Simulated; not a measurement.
# HgSe (F-43m): Grüneisen parameters, part 2 of 2

Aim: how the phonons of HgSe (F-43m) shift with volume, and the thermal expansion that follows.

DFT PBEsol, scalar-relativistic, plane waves, PAW; PAW set soft_1.

So far, highest frequency on the path or at a solved wavevector (cm⁻¹): step 2 (the dispersion) 178.

### Step 4. Phonons at the other volume, volume ratio 0.97

The phonons are repeated at this volume on the same k and q meshes.

input.yaml

```yaml
crystal:
  lattice:
    - [0.0, 3.0353406561, 3.0353406561]
    - [3.0353406561, 0.0, 3.0353406561]
    - [3.0353406561, 3.0353406561, 0.0]
  atoms:
    - { symbol: Hg, position: [0.0, 0.0, 0.0] }
    - { symbol: Se, position: [0.25, 0.25, 0.25] }
kpoints:
  mp_grid: { grid: [12, 12, 12] }
hamiltonian:
  xc: pbesol
  pseudopotentials: { kind: paw, paw: { folder: soft_1 }, xc_functional: pbe }
scf:
  occupations: { method: methfessel_paxton, width: 0.2 }
output:
  eigenvalues: true
phonons:
  method: dfpt
  qmesh: [4, 4, 4]
  temperatures: { t_max: 1000, t_step: 50 }
  qpath:
    path:
      - [[0.0, 0.0, 0.0], [-0.5, -0.5, 0.0], [-0.375, -0.375, 0.25]]
      - [[-0.375, 0.0, 0.375], [0.0, 0.0, 0.0], [0.0, 0.0, 0.5], [-0.5, -0.25, 0.25], [-0.5, -0.5, 0.0]]
    npoints: 10
```

Run with:

```bash
dft run input.yaml --threads 4 --pin off --max-ram 10240MiB --backend cpu --events-out ev --progress --plain --runs-dir out
```

Numbers of over 12 decimals in the logs are rounded to 6 here.

Output:

```text
[...]
Crystal: 2 atoms, lattice volume = 55.931 Å³
Basis set: ecut = 420 eV, 1067 PW (Γ), exchange–correlation on 60×60×60 points (8 copies of the dense FFT grid, shifted against one another)
Bands: 22, of which v1, the nominal top of the filled ones, is band 18 counted from 1 (17 counted from 0)
Symmetry: 24 space group operations
k-points: 72 of 1728 (time reversal used)
[...]
SCF iter   1: F=—  HF=-19094.743277 eV  |F-HF|=—  |Δ(HF+E_count)|=         —  Δρ=3.01e-2  dr2=4.10e-1  ethr=3.10e-3  ⟨swp⟩=5.0  Hψ=6518  notcnv=0
[...]
SCF iter   9: F=-19094.587889 eV  HF=-19094.587889 eV  |F-HF|=7.28e-12  |Δ(HF+E_count)|=  3.67e-10  S|Δr|=    0.00e0  Δρ=1.09e-7  dr2=6.90e-12  ethr=1.00e-12  ⟨swp⟩=4.6  Hψ=8502  notcnv=0
SCF 1 converged in 9 iterations: F = -19094.587889 eV  dr2 = 6.90e-12
[...]
SCF iter   3: F=-19094.587889 eV  HF=-19094.587889 eV  |F-HF|=3.64e-12  |Δ(HF+E_count)|=  3.64e-12  S|Δr|=    0.00e0  Δρ=1.37e-7  dr2=7.03e-12  ethr=1.00e-12  ⟨swp⟩=4.0  Hψ=4472  notcnv=0
SCF 2 converged in 3 iterations: F = -19094.587889 eV  dr2 = 7.03e-12
k-points: 280 of 1728 (irreducible under 4 space group operations, time reversal used)
[...]
SCF iter   3: F=-19094.588119 eV  HF=-19094.588119 eV  |F-HF|=1.82e-11  |Δ(HF+E_count)|=  6.18e-11  Δρ=2.06e-7  dr2=2.47e-11  ethr=1.00e-12  ⟨swp⟩=5.6  Hψ=19738  notcnv=0
[...]
SCF 3 converged in 3 iterations: F = -19094.588119 eV  dr2 = 2.47e-11
NSCF: frozen V_eff on 84 k-points
[...]
SCF converged after 9 iterations
[...]
Free energy (F): -19094.587889 eV
[...]
Internal energy: -19094.588571 eV  (E = F + TS)
E sigma→0 (E₀):  -19094.588060 eV
Entropy (-TS):   0.000682 eV (0.341 meV/atom)
Fermi energy:    8.681196 eV
[...]
--- Band table (eV; the first three rows and the last of 72) ---
  k-point 0: bands = [... 14 lower, 2.1926, 7.6041, 8.6330, 8.6330, 8.6330, 14.0561, 14.0561, 14.0561]
  k-point 1: bands = [... 14 lower, 2.1911, 7.1352, 8.5575, 8.5575, 8.9707, 13.8289, 14.1604, 14.1604]
  k-point 2: bands = [... 14 lower, 2.1897, 6.2816, 8.3605, 8.3605, 9.4041, 13.6355, 14.4129, 14.4129]
  k-point 71: bands = [... 14 lower, 2.8205, 3.2647, 5.8225, 6.1648, 12.2376, 13.6591, 14.6305, 15.9496]
[...]
ASR residual: 7.875e-5 → 0.000e0 eV/Å²; symmetrization residual: 3.048e-6 eV/Å²
  ASR residual per site (eV/Å²): 2.91e-5 7.88e-5
  Γ frequencies (cm⁻¹): 0.00 0.00 0.00 133.47 133.47 133.47
--- Phonons (arbitrary-q DFPT): 8 irreducible q on the 4×4×4 mesh ---
[...]
interpolated dispersion: 62 rows × 6 modes
[...]
```

It took 8.3 min on 4 threads of Arm Neoverse V1, shared host; peak memory 4.2 GiB.

Numbers from this step:

```
sum-rule residual before enforcement                       : 7.88e-5 eV/Å²
highest frequency on the path or at a solved wavevector    : 188 cm⁻¹
mean frequency                                             : 105.7 cm⁻¹
Debye temperature (second moment)                          : 233 K
logarithmic mean frequency                                 : 75.1 cm⁻¹
highest optical mode at the zone centre (no LO-TO term)    : 133.5 cm⁻¹
lowest optical zone-centre mode                            : 133.5 cm⁻¹
lowest mode on the q mesh (acoustic modes at Γ apart)      : 10.05 cm⁻¹
zero-point energy per atom                                 : 19.66 meV
heat capacity at 300 K                                     : 24.21 J/(mol atoms K)
vibrational entropy at 300 K                               : 50.78 J/(mol atoms K)
edges of the widest gap between branches, on path and mesh : 100.1, 133.5 cm⁻¹
```

Frequencies (cm⁻¹) solved at each irreducible wavevector; negative means imaginary. Frequencies by wavevector, by row:

| q in reciprocal lattice units | star | mode 1 | mode 2 | mode 3 | mode 4 | mode 5 | mode 6 |
| --- | --- | --- | --- | --- | --- | --- | --- |
| 0 0 0 | 1 | 0 | 0 | 0 | 133.5 | 133.5 | 133.5 |
| 0 0 0.25 | 8 | 17.5 | 17.5 | 67 | 147.3 | 147.3 | 175.5 |
| 0 0 -0.5 | 4 | 17.9 | 17.9 | 88.1 | 156.4 | 156.4 | 184.9 |
| 0 0.25 0.25 | 6 | 22 | 22 | 70.9 | 159.3 | 159.3 | 172.1 |
| 0 0.25 -0.5 | 24 | 18 | 27.6 | 89.5 | 167.6 | 167.9 | 184.4 |
| 0 0.25 -0.25 | 12 | 19.7 | 30 | 83 | 158.5 | 167.7 | 183.5 |
| 0 -0.5 -0.5 | 3 | 10.1 | 10.1 | 100.1 | 174.2 | 176.1 | 176.1 |
| 0.25 -0.5 -0.25 | 6 | 20.4 | 29.1 | 93.6 | 167.4 | 179.3 | 185.6 |

The highest optical mode at the zone centre (no LO-TO term) is 133.5 cm⁻¹, +9.3 cm⁻¹ against the base run.

### Step 5. Relaxing at another volume, volume ratio 1.03

The volume is scaled by 1.03 and held; symmetry leaves nothing to relax, so this is a single point. The modes can then be followed against volume.

input.yaml, the sections that differ from step 4:

```yaml
crystal:
  lattice:
    - [0.0, 3.0966771948, 3.0966771948]
    - [3.0966771948, 0.0, 3.0966771948]
    - [3.0966771948, 3.0966771948, 0.0]
  atoms:
    - { symbol: Hg, position: [0.0, 0.0, 0.0] }
    - { symbol: Se, position: [0.25, 0.25, 0.25] }
output:
  forces: true
  stress: true
  eigenvalues: true
# kpoints, hamiltonian, scf: as in step 4
# phonons: removed
```

Output:

```text
[...]
Crystal: 2 atoms, lattice volume = 59.391 Å³
Basis set: ecut = 420 eV, 1211 PW (Γ), exchange–correlation on 60×60×60 points (8 copies of the dense FFT grid, shifted against one another)
Bands: 22, of which v1, the nominal top of the filled ones, is band 18 counted from 1 (17 counted from 0)
Symmetry: 24 space group operations
[...]
k-points: 72 of 1728 (time reversal used)
[...]
--- Band table (eV; the first three rows and the last of 72) ---
  k-point 0: bands = [... 14 lower, 1.4771, 6.5691, 7.6657, 7.6657, 7.6657, 13.1614, 13.1614, 13.1614]
  k-point 1: bands = [... 14 lower, 1.4759, 6.1481, 7.5992, 7.5992, 7.9757, 12.9298, 13.2569, 13.2570]
  k-point 2: bands = [... 14 lower, 1.4749, 5.3650, 7.4250, 7.4250, 8.3992, 12.7117, 13.4892, 13.4892]
  k-point 71: bands = [... 14 lower, 2.0061, 2.6383, 5.1753, 5.4300, 11.0865, 12.7322, 13.6121, 15.0397]
[key lines of the parts left out:]
SCF converged after 7 iterations
Free energy (F): -19094.588908 eV
Fermi energy:    7.713828 eV
P = ⅓ Tr σ = -1.4169 GPa (-14.169 kbar)
```

Elapsed: 2.4 s, on 4 threads; peak memory 0.43 GiB; 8.6 s of CPU time.

Numbers from this step:

```yaml
pressure: -1.417 GPa
volume_per_atom: 29.70 Å³
```

The run ends at a pressure of -1.42 GPa.

### Step 6. Phonons at the other volume, volume ratio 1.03

The phonons are repeated at this volume on the same k and q meshes.

input.yaml: that of step 5 with these lines changed.

```diff
@@ -16,4 +16,11 @@
 output:
-  forces: true
-  stress: true
   eigenvalues: true
+phonons:
+  method: dfpt
+  qmesh: [4, 4, 4]
+  temperatures: { t_max: 1000, t_step: 50 }
+  qpath:
+    path:
+      - [[0.0, 0.0, 0.0], [-0.5, -0.5, 0.0], [-0.375, -0.375, 0.25]]
+      - [[-0.375, 0.0, 0.375], [0.0, 0.0, 0.0], [0.0, 0.0, 0.5], [-0.5, -0.25, 0.25], [-0.5, -0.5, 0.0]]
+    npoints: 10
```

Output:

```text
[...]
Crystal: 2 atoms, lattice volume = 59.391 Å³
Basis set: ecut = 420 eV, 1211 PW (Γ), exchange–correlation on 60×60×60 points (8 copies of the dense FFT grid, shifted against one another)
Bands: 22, of which v1, the nominal top of the filled ones, is band 18 counted from 1 (17 counted from 0)
Symmetry: 24 space group operations
k-points: 72 of 1728 (time reversal used)
[...]
k-point 71: bands = [... 14 lower, 2.0062, 2.6383, 5.1753, 5.4300, 11.0865, 12.7323, 13.6121, 15.0398]
[...]
ASR residual: 4.058e-5 → 0.000e0 eV/Å²; symmetrization residual: 1.961e-6 eV/Å²
  ASR residual per site (eV/Å²): 3.23e-5 4.06e-5
  Γ frequencies (cm⁻¹): 0.00 0.00 0.00 115.27 115.27 115.27
--- Phonons (arbitrary-q DFPT): 8 irreducible q on the 4×4×4 mesh ---
[...]
interpolated dispersion: 62 rows × 6 modes
[...]
[key lines of the parts left out:]
SCF converged after 9 iterations
Free energy (F): -19094.588908 eV
Fermi energy:    7.713830 eV
```

Wall time 8.6 min (4 threads); peak memory 4.4 GiB.

Numbers from this step:

```
sum-rule residual before enforcement                       : 4.06e-5 eV/Å²
highest frequency on the path or at a solved wavevector    : 168.9 cm⁻¹
mean frequency                                             : 97 cm⁻¹
Debye temperature (second moment)                          : 209 K
logarithmic mean frequency                                 : 74.6 cm⁻¹
highest optical mode at the zone centre (no LO-TO term)    : 115.3 cm⁻¹
lowest optical zone-centre mode                            : 115.3 cm⁻¹
lowest mode on the q mesh (acoustic modes at Γ apart)      : 20.65 cm⁻¹
zero-point energy per atom                                 : 18.04 meV
heat capacity at 300 K                                     : 24.35 J/(mol atoms K)
vibrational entropy at 300 K                               : 50.90 J/(mol atoms K)
edges of the widest gap between branches, on path and mesh : 92.2, 115.3 cm⁻¹
```

Frequencies (cm⁻¹) solved at each irreducible wavevector; negative means imaginary. Frequencies by wavevector, by row:

| q in reciprocal lattice units | star | mode 1 | mode 2 | mode 3 | mode 4 | mode 5 | mode 6 |
| --- | --- | --- | --- | --- | --- | --- | --- |
| 0 0 0 | 1 | 0 | 0 | 0 | 115.3 | 115.3 | 115.3 |
| 0 0 0.25 | 8 | 20.6 | 20.6 | 62.8 | 128.6 | 128.6 | 159.2 |
| 0 0 -0.5 | 4 | 23.6 | 23.6 | 83.3 | 137.5 | 137.5 | 167 |
| 0 0.25 0.25 | 6 | 25.9 | 25.9 | 64.8 | 140.4 | 140.4 | 156.7 |
| 0 0.25 -0.5 | 24 | 24.6 | 30.7 | 82.5 | 148.4 | 150.9 | 165.9 |
| 0 0.25 -0.25 | 12 | 24.2 | 32.2 | 76.9 | 139.5 | 150.3 | 165.4 |
| 0 -0.5 -0.5 | 3 | 21.8 | 21.8 | 92.2 | 156.7 | 156.7 | 157.8 |
| 0.25 -0.5 -0.25 | 6 | 25.5 | 32.6 | 85.7 | 151.3 | 159.9 | 166.5 |

The highest optical mode at the zone centre (no LO-TO term) is 115.3 cm⁻¹, -8.9 cm⁻¹ against the base run.

### Step 7. Grüneisen parameters

The Grüneisen parameter of a mode is minus the logarithmic change of its frequency with volume, −d ln ω / d ln V; weighted by heat capacity it gives the expansion.

Numbers from this step:

```yaml
bulk_modulus: 51.9 GPa
```

The phonon branches at the labelled points (cm⁻¹):

| point | branch 1 | branch 2 | branch 3 | branch 4 | branch 5 | branch 6 |
| --- | --- | --- | --- | --- | --- | --- |
| Γ | 0 | 0 | 0 | 124 | 124 | 124 |
| halfway | 24 | 24 | 68 | 150 | 150 | 164 |
| X | 18 | 18 | 96 | 166 | 166 | 166 |
| halfway | 20 | 22 | 94 | 163 | 165 | 172 |
| U | 23 | 23 | 91 | 162 | 162 | 177 |
| jump to K | 23 | 23 | 91 | 162 | 162 | 177 |
| halfway | 18 | 35 | 69 | 141 | 152 | 168 |
| Γ | 0 | 0 | 0 | 124 | 124 | 124 |
| halfway | 19 | 19 | 65 | 138 | 138 | 167 |
| L | 21 | 21 | 86 | 147 | 147 | 176 |
| halfway | 23 | 28 | 85 | 155 | 158 | 176 |
| W | 24 | 31 | 90 | 159 | 169 | 176 |
| halfway | 21 | 26 | 93 | 161 | 168 | 173 |
| X | 18 | 18 | 96 | 166 | 166 | 166 |

The same for volume x 0.97:

| point | branch 1 | branch 2 | branch 3 | branch 4 | branch 5 | branch 6 |
| --- | --- | --- | --- | --- | --- | --- |
| Γ | 0 | 0 | 0 | 134 | 134 | 134 |
| X | 10 | 10 | 100 | 174 | 176 | 176 |
| U | 18 | 20 | 95 | 170 | 172 | 187 |
| K | 18 | 20 | 95 | 170 | 172 | 187 |
| Γ | 0 | 0 | 0 | 134 | 134 | 134 |
| L | 18 | 18 | 88 | 156 | 156 | 185 |
| W | 20 | 29 | 94 | 167 | 179 | 186 |
| X | 10 | 10 | 100 | 174 | 176 | 176 |

The same for volume x 1.03:

| point | branch 1 | branch 2 | branch 3 | branch 4 | branch 5 | branch 6 |
| --- | --- | --- | --- | --- | --- | --- |
| Γ | 0 | 0 | 0 | 115 | 115 | 115 |
| X | 22 | 22 | 92 | 157 | 157 | 158 |
| U | 25 | 25 | 87 | 152 | 154 | 168 |
| K | 25 | 25 | 87 | 152 | 154 | 168 |
| Γ | 0 | 0 | 0 | 115 | 115 | 115 |
| L | 24 | 24 | 83 | 138 | 138 | 167 |
| W | 26 | 33 | 86 | 151 | 160 | 166 |
| X | 22 | 22 | 92 | 157 | 157 | 158 |

The first set of phonon branches as a text plot (rows in cm⁻¹):

```
    184 |
    176 |               *******              *****************
    168 |       ********       **           *            ********
    161 |    *** ***  ********** *         *          **********
    153 |      **           *** * **               ****
    145 |   ***                * *        *   ******
    137 |  **                   *****    * ***
    129 | **                      ****  ***
    121 |*                           ****
    114 |
    106 |
     98 |           ****                                       **
     90 |         **    ****                           ********
     82 |        *          ***               *********
     74 |       *              *             *
     67 |      *                *           *
     59 |    **                  *         *
     51 |                         **
     43 |   *                             *
     35 |                      **   *                    **
     27 |  *   **       ** ****  ***     *         ****** *****
     20 | * ***  *********** ****   **     ***************  *****
     12 |  *                     *** *  ***
      4 |**                         *****
         Γ           X  U|K            Γ         L        W     X
```

Mode Grueneisen parameter -dln(w)/dln(V), modes matched by rank; at Γ the acoustic branches take the value of a neighbouring point of the path. Mode grüneisen parameters along the path, in :

| point | branch 1 | branch 2 | branch 3 | branch 4 | branch 5 | branch 6 |
| --- | --- | --- | --- | --- | --- | --- |
| Γ | -2.38 | -2.38 | 1.49 | 2.44 | 2.44 | 2.44 |
| halfway | -2.72 | -2.72 | 1.50 | 2.10 | 2.10 | 1.56 |
| X | -12.74 | -12.74 | 1.37 | 1.76 | 1.94 | 1.83 |
| halfway | -9.13 | -5.75 | 1.38 | 1.71 | 1.95 | 1.83 |
| U | -5.16 | -3.98 | 1.39 | 1.84 | 1.82 | 1.81 |
| jump to K | -5.16 | -3.98 | 1.39 | 1.84 | 1.82 | 1.81 |
| halfway | -3.72 | -0.63 | 1.18 | 2.22 | 2.00 | 1.66 |
| Γ | -5.82 | -2.14 | 1.03 | 2.44 | 2.44 | 2.44 |
| halfway | -2.80 | -2.80 | 1.08 | 2.26 | 2.26 | 1.62 |
| L | -4.61 | -4.61 | 0.93 | 2.15 | 2.15 | 1.70 |
| halfway | -3.41 | -2.40 | 1.29 | 1.97 | 1.88 | 1.76 |
| W | -3.72 | -1.84 | 1.47 | 1.68 | 1.91 | 1.81 |
| halfway | -6.11 | -3.84 | 1.42 | 1.73 | 1.92 | 1.81 |
| X | -12.74 | -12.74 | 1.37 | 1.76 | 1.94 | 1.83 |

The mode Grüneisen parameters as a text plot (rows in , shown from -12.7 to 2.4 only):

```
   2.13 |********************************************************
   1.50 |***************************       **********************
   0.87 |                       *********************
   0.24 |
  -0.39 |                       **
  -1.02 |                      *  **
  -1.65 |                    **     *                    ***
  -2.28 |******                      ***            *****   *
  -2.91 |      *            *           ******     *         *
  -3.54 |       *        * ******             **      **  *
  -4.17 |               * **     *              * * **  ** *
  -4.80 |        *                **             ***        * *
  -5.43 |                 *                                  *
  -6.06 |              * *          ****
  -6.69 |
  -7.32 |         **    *                                     *
  -7.95 |
  -8.58 |
  -9.21 |              *                                       *
  -9.84 |
 -10.47 |           * *                                        *
 -11.10 |
 -11.73 |             *                                         *
 -12.36 |                                                       *
         Γ           X  U|K            Γ         L        W     X
```

(dS/dlnV)/C_V. The thermodynamic Grueneisen parameter by temperature:

| temperature (K) | thermodynamic Grueneisen parameter |
| --- | --- |
| 50 | -1.21 |
| 100 | -0.265 |
| 150 | -0.052 |
| 200 | 0.024 |
| 250 | 0.06 |
| 300 | 0.08 |
| 350 | 0.092 |
| 400 | 0.1 |
| 450 | 0.105 |
| 500 | 0.109 |
| 550 | 0.111 |
| 600 | 0.114 |
| 650 | 0.115 |
| 700 | 0.117 |
| 750 | 0.117 |
| 800 | 0.118 |
| 850 | 0.119 |
| 900 | 0.12 |
| 950 | 0.12 |
| 1000 | 0.121 |

Gamma C_V/(B V) at the static volume. The volume expansion by temperature:

| temperature (K) | volume expansion (1e-6/K) |
| --- | --- |
| 50 | -18.1 |
| 100 | -5.92 |
| 150 | -1.29 |
| 200 | 0.63 |
| 250 | 1.61 |
| 300 | 2.16 |
| 350 | 2.5 |
| 400 | 2.72 |
| 450 | 2.87 |
| 500 | 2.98 |
| 550 | 3.05 |
| 600 | 3.12 |
| 650 | 3.16 |
| 700 | 3.22 |
| 750 | 3.24 |
| 800 | 3.25 |
| 850 | 3.27 |
| 900 | 3.31 |
| 950 | 3.31 |
| 1000 | 3.33 |

### Step 8. What came out

```json
{
 "bulk modulus": "51.9 GPa",
 "thermodynamic Grüneisen parameter at 300 K": "0.08",
 "volume expansion at 300 K, estimated": "2.16 × 10⁻⁶ K⁻¹"
}
```

In words: By this estimate the volume grows by 2.16 × 10⁻⁶ per kelvin at 300 K. The highest optical mode at Γ goes from 133 to 115 cm⁻¹ as the cell grows, a Grüneisen parameter of 2.44. Mode parameters on the path run from -13 to 2.4, with a median of 1.5. Modes with negative values stiffen as the cell grows and pull against the expansion. Branches are matched by rank, so values near crossings are rough. The expansion is the Grüneisen estimate at the static volume, with the static bulk modulus. Where the functional closes the gap at Γ, the partly filled states at that one point of a Γ-centred mesh soften the zone-centre modes by up to a few per cent. With no gap, or one that is small against the smearing, the frequencies hang on the k mesh and the smearing, most of all near Kohn anomalies. A semilocal functional can close a gap that the real compound would have, so the metallic treatment may be an artefact of the level. Spin-orbit coupling is left out, which can matter for the heavy elements here. The PAW files were made for PBE and serve the other functionals too.

[Logs are printed without paths, hosts, clocks, repeated set-up lines and the standing remarks that a program may print on its own settings, such as how far it seeks lower states.]

[Hosts, paths, dates, database ids (printed as entryN), source tags and the programs' standing remarks are cut or masked in the printed files.]
